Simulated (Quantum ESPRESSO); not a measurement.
# Ca2Pb: band edges, effective masses and transport, part 2 of 6

How do electrons and holes move in Ca2Pb? Find the band edges, their curvature and the transport coefficients against doping.

Quantum ESPRESSO 7.5; DFT PBEsol, scalar-relativistic, plane waves, PseudoDojo stringent norm-conserving pseudopotentials.

So far, gap on the ground-state mesh (eV): step 2 (a first look on a coarse mesh) 0.621.

### 3. Relaxing the structure

Gaps and masses hang on the geometry, which is therefore relaxed at this level first.

relax.in

```
&CONTROL
  calculation   = 'vc-relax'
  prefix        = 'x'
  outdir        = './tmp'
  pseudo_dir    = './pseudo'
  tprnfor       = .true.
  tstress       = .true.
  forc_conv_thr = 2.0d-05
  etot_conv_thr = 1.0d-07
  nstep         = 40
/
&SYSTEM
  ibrav       = 0
  nat         = 3
  ntyp        = 2
  ecutwfc     = 88.0
  occupations = 'fixed'
  nbnd        = 23
/
&ELECTRONS
  conv_thr         = 1.0d-11
  mixing_beta      = 0.7
  electron_maxstep = 100
/
&IONS
/
&CELL
  press_conv_thr = 0.1
/
ATOMIC_SPECIES
 Ca     40.0780  Ca.upf
 Pb    207.2000  Pb.upf
CELL_PARAMETERS angstrom
     0.000000000    3.801573000    3.801573000
     3.801573000    0.000000000    3.801573000
     3.801573000    3.801573000    0.000000000
ATOMIC_POSITIONS crystal
 Ca     0.750000000   0.750000000   0.750000000
 Ca     0.250000000   0.250000000   0.250000000
 Pb     0.000000000   0.000000000   0.000000000
K_POINTS automatic
 6 6 6 0 0 0
```

Started as:

```
$ OMP_NUM_THREADS=1 mpirun -n 4 pw.x -nk 4 -in relax.in > relax.out
```

Output:

```text
[banner, memory and clock lines left out]
Program PWSCF v.7.5

     Message from routine setup:
     using ibrav=0 with symmetry is DISCOURAGED, use correct ibrav instead

     G-vector sticks info

     bravais-lattice index     =            0
     lattice parameter (alat)  =      10.1596  a.u.
     unit-cell volume          =     741.5093 (a.u.)^3
     number of atoms/cell      =            3
     number of atomic types    =            2
     number of electrons       =        42.00
     number of Kohn-Sham states=           23
     kinetic-energy cutoff     =      88.0000  Ry
     charge density cutoff     =     352.0000  Ry
     scf convergence threshold =      1.0E-11
     mixing beta               =       0.7000
     number of iterations used =            8  plain     mixing
     energy convergence thresh.=      1.0E-07
     force convergence thresh. =      2.0E-05
     press convergence thresh. =      1.0E-01
     Exchange-correlation= PBESOL
                           (   1   4  10   8   0   0   0)
     nstep                     =           40

     celldm(1)=  10.159614  celldm(2)=   0.000000  celldm(3)=   0.000000
     celldm(4)=   0.000000  celldm(5)=   0.000000  celldm(6)=   0.000000

     crystal axes: (cart. coord. in units of alat)
               a(1) = (   0.000000   0.707107   0.707107 )
               a(2) = (   0.707107   0.000000   0.707107 )
               a(3) = (   0.707107   0.707107   0.000000 )

     reciprocal axes: (cart. coord. in units 2 pi/alat)
               b(1) = ( -0.707107  0.707107  0.707107 )
               b(2) = (  0.707107 -0.707107  0.707107 )
               b(3) = (  0.707107  0.707107 -0.707107 )

     PseudoPot. # 1 for Ca read from file:
     ./pseudo/Ca.upf
     Pseudo is Norm-conserving + core correction, Zval = 10.0
     Using radial grid of 1746 points,  6 beta functions with:
                l(1) =   0
                l(2) =   0
                l(3) =   1
                l(4) =   1
                l(5) =   2
                l(6) =   2

     PseudoPot. # 2 for Pb read from file:
     ./pseudo/Pb.upf
     Pseudo is Norm-conserving + core correction, Zval = 22.0
     Using radial grid of 1678 points,  6 beta functions with:
                l(1) =   0
                l(2) =   0
                l(3) =   1
                l(4) =   1
                l(5) =   2
                l(6) =   2

     atomic species   valence    mass     pseudopotential
     Ca               10.00    40.07800     Ca( 1.00)
     Pb               22.00   207.20000     Pb( 1.00)

     48 Sym. Ops., with inversion, found

   Cartesian axes

     site n.     atom                  positions (alat units)
         1        Ca     tau(   1) = (   1.0606602   1.0606602   1.0606602  )
         2        Ca     tau(   2) = (   0.3535534   0.3535534   0.3535534  )
         3        Pb     tau(   3) = (   0.0000000   0.0000000   0.0000000  )

     number of k points=    16
                       cart. coord. in units 2pi/alat
        k(    1) = (   0.0000000   0.0000000   0.0000000), wk =   0.0092593
        k(    2) = (   0.1178511   0.1178511  -0.1178511), wk =   0.0740741
        k(    3) = (   0.2357023   0.2357023  -0.2357023), wk =   0.0740741
        k(    4) = (  -0.3535534  -0.3535534   0.3535534), wk =   0.0370370
        k(    5) = (   0.2357023   0.0000000  -0.0000000), wk =   0.0555556
        k(    6) = (   0.3535534   0.1178511  -0.1178511), wk =   0.2222222
        k(    7) = (  -0.2357023  -0.4714045   0.4714045), wk =   0.2222222
        k(    8) = (  -0.1178511  -0.3535534   0.3535534), wk =   0.2222222
        k(    9) = (   0.0000000  -0.2357023   0.2357023), wk =   0.1111111
        k(   10) = (   0.4714045   0.0000000  -0.0000000), wk =   0.0555556
        k(   11) = (  -0.1178511  -0.5892557   0.5892557), wk =   0.2222222
        k(   12) = (  -0.0000000  -0.4714045   0.4714045), wk =   0.1111111
        k(   13) = (  -0.7071068   0.0000000   0.0000000), wk =   0.0277778
        k(   14) = (  -0.2357023  -0.4714045   0.7071068), wk =   0.2222222
        k(   15) = (  -0.1178511  -0.3535534   0.5892557), wk =   0.2222222
        k(   16) = (  -0.7071068   0.2357023   0.0000000), wk =   0.1111111

     Dense  grid:    82723 G-vectors     FFT dimensions: (  64,  64,  64)

     Initial potential from superposition of free atoms

     starting charge      41.9887, renormalised to      42.0000
     Starting wfcs are   23 randomized atomic wfcs

     per-process dynamical memory:    79.4 Mb

     Self-consistent Calculation

     iteration #  1     ecut=    88.00 Ry     beta= 0.70
     Davidson diagonalization with overlap
     ethr =  1.00E-02,  avg # of iterations =  7.4

     Threshold (ethr) on eigenvalues was too large:
     Diagonalizing with lowered threshold

     Davidson diagonalization with overlap
     ethr =  2.58E-04,  avg # of iterations =  6.4

     total energy              =    -573.84409684 Ry
     estimated scf accuracy    <       0.07560075 Ry

     iteration #  2     ecut=    88.00 Ry     beta= 0.70
     Davidson diagonalization with overlap
     ethr =  1.80E-04,  avg # of iterations =  3.1

     total energy              =    -573.85347635 Ry
     estimated scf accuracy    <       0.00610116 Ry

     iteration #  3     ecut=    88.00 Ry     beta= 0.70
     Davidson diagonalization with overlap
     ethr =  1.45E-05,  avg # of iterations =  8.1

     total energy              =    -573.85556108 Ry
     estimated scf accuracy    <       0.00136988 Ry

     iteration #  4     ecut=    88.00 Ry     beta= 0.70
     Davidson diagonalization with overlap
     ethr =  3.26E-06,  avg # of iterations =  5.0

     total energy              =    -573.85590366 Ry
     estimated scf accuracy    <       0.00003306 Ry

     iteration #  5     ecut=    88.00 Ry     beta= 0.70
     Davidson diagonalization with overlap
     ethr =  7.87E-08,  avg # of iterations =  4.9

     total energy              =    -573.85592458 Ry
     estimated scf accuracy    <       0.00000263 Ry

     iteration #  6     ecut=    88.00 Ry     beta= 0.70
     Davidson diagonalization with overlap
     ethr =  6.27E-09,  avg # of iterations =  4.5

     total energy              =    -573.85592550 Ry
     estimated scf accuracy    <       0.00000008 Ry

     iteration #  7     ecut=    88.00 Ry     beta= 0.70
     Davidson diagonalization with overlap
     ethr =  1.95E-10,  avg # of iterations =  5.5

     total energy              =    -573.85592553 Ry
     estimated scf accuracy    <       0.00000002 Ry

     iteration #  8     ecut=    88.00 Ry     beta= 0.70
     Davidson diagonalization with overlap
[...]
l(3) =   1
                l(4) =   1
                l(5) =   2
                l(6) =   2

     PseudoPot. # 2 for Pb read from file:
     ./pseudo/Pb.upf
     Pseudo is Norm-conserving + core correction, Zval = 22.0
     Using radial grid of 1678 points,  6 beta functions with:
                l(1) =   0
                l(2) =   0
                l(3) =   1
                l(4) =   1
                l(5) =   2
                l(6) =   2

     atomic species   valence    mass     pseudopotential
     Ca               10.00    40.07800     Ca( 1.00)
     Pb               22.00   207.20000     Pb( 1.00)

     48 Sym. Ops., with inversion, found

   Cartesian axes

     site n.     atom                  positions (alat units)
         1        Ca     tau(   1) = (   1.0502311   1.0502311   1.0502311  )
         2        Ca     tau(   2) = (   0.3500770   0.3500770   0.3500770  )
         3        Pb     tau(   3) = (  -0.0000000   0.0000000   0.0000000  )

     number of k points=    16
                       cart. coord. in units 2pi/alat
[...]
k(    9) = (  -0.0000000  -0.2380429   0.2380429), wk =   0.1111111
        k(   10) = (   0.4760857  -0.0000000   0.0000000), wk =   0.0555556
        k(   11) = (  -0.1190214  -0.5951071   0.5951071), wk =   0.2222222
        k(   12) = (  -0.0000000  -0.4760857   0.4760857), wk =   0.1111111
        k(   13) = (  -0.7141286   0.0000000   0.0000000), wk =   0.0277778
        k(   14) = (  -0.2380429  -0.4760857   0.7141286), wk =   0.2222222
        k(   15) = (  -0.1190214  -0.3570643   0.5951071), wk =   0.2222222
        k(   16) = (  -0.7141286   0.2380429   0.0000000), wk =   0.1111111

     Dense  grid:    80251 G-vectors     FFT dimensions: (  64,  64,  64)

     Initial potential from superposition of free atoms

     starting charge      41.9887, renormalised to      42.0000
     Starting wfcs are   23 randomized atomic wfcs

     per-process dynamical memory:    76.2 Mb

     Self-consistent Calculation

[...]
c_bands:  1 eigenvalues not converged
     c_bands:  1 eigenvalues not converged
     c_bands:  1 eigenvalues not converged
     c_bands:  1 eigenvalues not converged
[...]
total energy              =    -573.85625120 Ry
[...]
iteration #  4     ecut=    88.00 Ry     beta= 0.70
     Davidson diagonalization with overlap
     ethr =  2.78E-06,  avg # of iterations =  6.9

     total energy              =    -573.85655085 Ry
     estimated scf accuracy    <       0.00003684 Ry

     iteration #  5     ecut=    88.00 Ry     beta= 0.70
     Davidson diagonalization with overlap
     ethr =  8.77E-08,  avg # of iterations =  5.4

     total energy              =    -573.85656462 Ry
     estimated scf accuracy    <       0.00000074 Ry

     iteration #  6     ecut=    88.00 Ry     beta= 0.70
     Davidson diagonalization with overlap
     ethr =  1.77E-09,  avg # of iterations =  5.4

     total energy              =    -573.85656513 Ry
     estimated scf accuracy    <       0.00000005 Ry

     iteration #  7     ecut=    88.00 Ry     beta= 0.70
     Davidson diagonalization with overlap
     ethr =  1.12E-10,  avg # of iterations =  4.6

     total energy              =    -573.85656514 Ry
     estimated scf accuracy    <          1.3E-09 Ry

     iteration #  8     ecut=    88.00 Ry     beta= 0.70
     Davidson diagonalization with overlap
     ethr =  3.21E-12,  avg # of iterations =  5.6

     total energy              =    -573.85656514 Ry
     estimated scf accuracy    <          1.5E-10 Ry

     iteration #  9     ecut=    88.00 Ry     beta= 0.70
     Davidson diagonalization with overlap
     ethr =  3.48E-13,  avg # of iterations =  3.9

     total energy              =    -573.85656514 Ry
     estimated scf accuracy    <          6.5E-12 Ry

     iteration # 10     ecut=    88.00 Ry     beta= 0.70
     Davidson diagonalization with overlap
     ethr =  1.00E-13,  avg # of iterations =  2.3

     total energy              =    -573.85656514 Ry
     estimated scf accuracy    <          4.0E-13 Ry

     iteration # 11     ecut=    88.00 Ry     beta= 0.70
     Davidson diagonalization with overlap
     ethr =  1.00E-13,  avg # of iterations =  1.0

     End of self-consistent calculation

          k = 0.0000 0.0000 0.0000 (  9985 PWs)   bands (ev):

[...]
k = 0.1190 0.1190-0.1190 (  9994 PWs)   bands (ev):

[...]
k = 0.2380 0.2380-0.2380 ( 10080 PWs)   bands (ev):

[...]
k =-0.3571-0.3571 0.3571 ( 10002 PWs)   bands (ev):

[...]
k = 0.2380-0.0000 0.0000 ( 10013 PWs)   bands (ev):

[...]
k = 0.3571 0.1190-0.1190 ( 10036 PWs)   bands (ev):

[...]
k =-0.2380-0.4761 0.4761 ( 10024 PWs)   bands (ev):

[...]
k =-0.1190-0.3571 0.3571 ( 10026 PWs)   bands (ev):

[...]
k =-0.0000-0.2380 0.2380 ( 10015 PWs)   bands (ev):

[...]
-8.4181  -0.7632   5.3987   6.4823   6.7296   8.7486   8.8478

          k = 0.4761-0.0000 0.0000 ( 10053 PWs)   bands (ev):

[...]
-8.4162  -0.5759   4.9968   6.7150   6.7150   7.9153   8.8701

          k =-0.1190-0.5951 0.5951 ( 10035 PWs)   bands (ev):

[...]
-8.4157  -0.4541   4.9602   6.2496   6.7612   7.7845   8.8882

          k =-0.0000-0.4761 0.4761 ( 10011 PWs)   bands (ev):

[...]
-8.4164  -0.4512   5.4138   5.4827   6.8004   8.0510   9.3375

          k =-0.7141 0.0000 0.0000 ( 10086 PWs)   bands (ev):

  -131.4237 -73.0388 -73.0388 -73.0388 -33.9881 -33.9803 -15.1485 -15.1284
   -15.1284 -15.0176 -15.0176 -15.0050  -8.4689  -8.4561  -8.4561  -8.4189
    -8.4151  -0.4145   4.7787   6.7517   6.7517   7.4303   8.3974

          k =-0.2380-0.4761 0.7141 ( 10038 PWs)   bands (ev):

  -131.4237 -73.0388 -73.0388 -73.0388 -33.9882 -33.9803 -15.1305 -15.1138
   -15.0984 -15.0483 -15.0367 -15.0167  -8.4636  -8.4580  -8.4553  -8.4183
    -8.4166  -0.5325   5.1109   6.1649   6.6886   8.2426   9.1090

          k =-0.1190-0.3571 0.5951 ( 10052 PWs)   bands (ev):

  -131.4237 -73.0388 -73.0388 -73.0388 -33.9842 -33.9842 -15.1323 -15.1273
   -15.0739 -15.0731 -15.0211 -15.0182  -8.4635  -8.4607  -8.4558  -8.4178
    -8.4164  -0.4511   5.2444   5.7488   6.6315   8.1728   9.2401

          k =-0.7141 0.2380 0.0000 ( 10040 PWs)   bands (ev):

  -131.4237 -73.0388 -73.0388 -73.0388 -33.9862 -33.9823 -15.1441 -15.1328
   -15.1010 -15.0456 -15.0149 -15.0078  -8.4658  -8.4594  -8.4561  -8.4182
    -8.4158  -0.4136   5.1139   5.9974   6.4725   7.9294   9.0079

     highest occupied, lowest unoccupied level (ev):     6.8088    7.4303

!    total energy              =    -573.85656514 Ry
     estimated scf accuracy    <          2.0E-15 Ry

     The total energy is the sum of the following terms:
     one-electron contribution =    -380.11755009 Ry
     hartree contribution      =     188.08829612 Ry
     xc contribution           =     -96.46756877 Ry
     ewald contribution        =    -285.35974240 Ry

     convergence has been achieved in  11 iterations

     Forces acting on atoms (cartesian axes, Ry/au):

     atom    1 type  1   force =     0.00000000   -0.00000000   -0.00000000
     atom    2 type  1   force =     0.00000000    0.00000000    0.00000000
     atom    3 type  2   force =     0.00000000   -0.00000000    0.00000000

     Total force =     0.000000     Total SCF correction =     0.000000

     Computing stress (Cartesian axis) and pressure

          total   stress  (Ry/bohr**3)                   (kbar)     P=       -0.00
  -0.00000003  -0.00000000   0.00000000           -0.00       -0.00        0.00
  -0.00000000  -0.00000003   0.00000000           -0.00       -0.00        0.00
  -0.00000000   0.00000000  -0.00000003           -0.00        0.00       -0.00

     XML data file, charge density, pseudopotentials, collected wavefunctions
```

Elapsed: 91 s, on 4 MPI ranks of Arm Neoverse V2, shared host; peak memory 0.15 GiB; 6.1 min of CPU time.

Relaxation path:

```tsv
step	energy less that of the first step (eV)	largest force (eV/Å)	volume (Å³)
1	0.0000	0.0000	109.88
2	-0.0024	0.0000	109.40
3	-0.0053	0.0000	108.69
4	-0.0080	0.0000	107.62
5	-0.0088	0.0000	106.64
6	-0.0088	0.0000	106.67
7	-0.0087	0.0000	106.67
```

```tsv
conventional cell, symmetrised	before	after	change
a (Å)	7.603	7.528	-1.0 %
b (Å)	7.603	7.528	-1.0 %
c (Å)	7.603	7.528	-1.0 %
volume (Å³/atom)	36.63	35.56	-2.9 %
```

Final coordinates:

```
Ca Pb
1.0
     0.00000    3.76419    3.76419
     3.76419    0.00000    3.76419
     3.76419    3.76419    0.00000
Ca Pb
2 1
Direct
  0.75000 0.75000 0.75000
  0.25000 0.25000 0.25000
  0.00000 0.00000 0.00000
```

Numbers from this step:

- free energy: -7807.7163 eV
- energy per atom: -2602.5721 eV
- volume per atom: 35.56 Å³
- pressure: 0 GPa
- gap on the ground-state mesh: 0.6215 eV

The cell shrank by 2.9 % in volume.

(Continued in part 3 of 6.)

[Launcher and loader lines and one remark on files are left out of these logs.]

[Logs are printed without paths, hosts, clocks, repeated set-up lines and the standing remarks that a program may print on its own settings, such as how far it seeks lower states.]

[Hosts, paths, dates, database ids (printed as entryN), source tags and the programs' standing remarks are cut or masked in the printed files.]
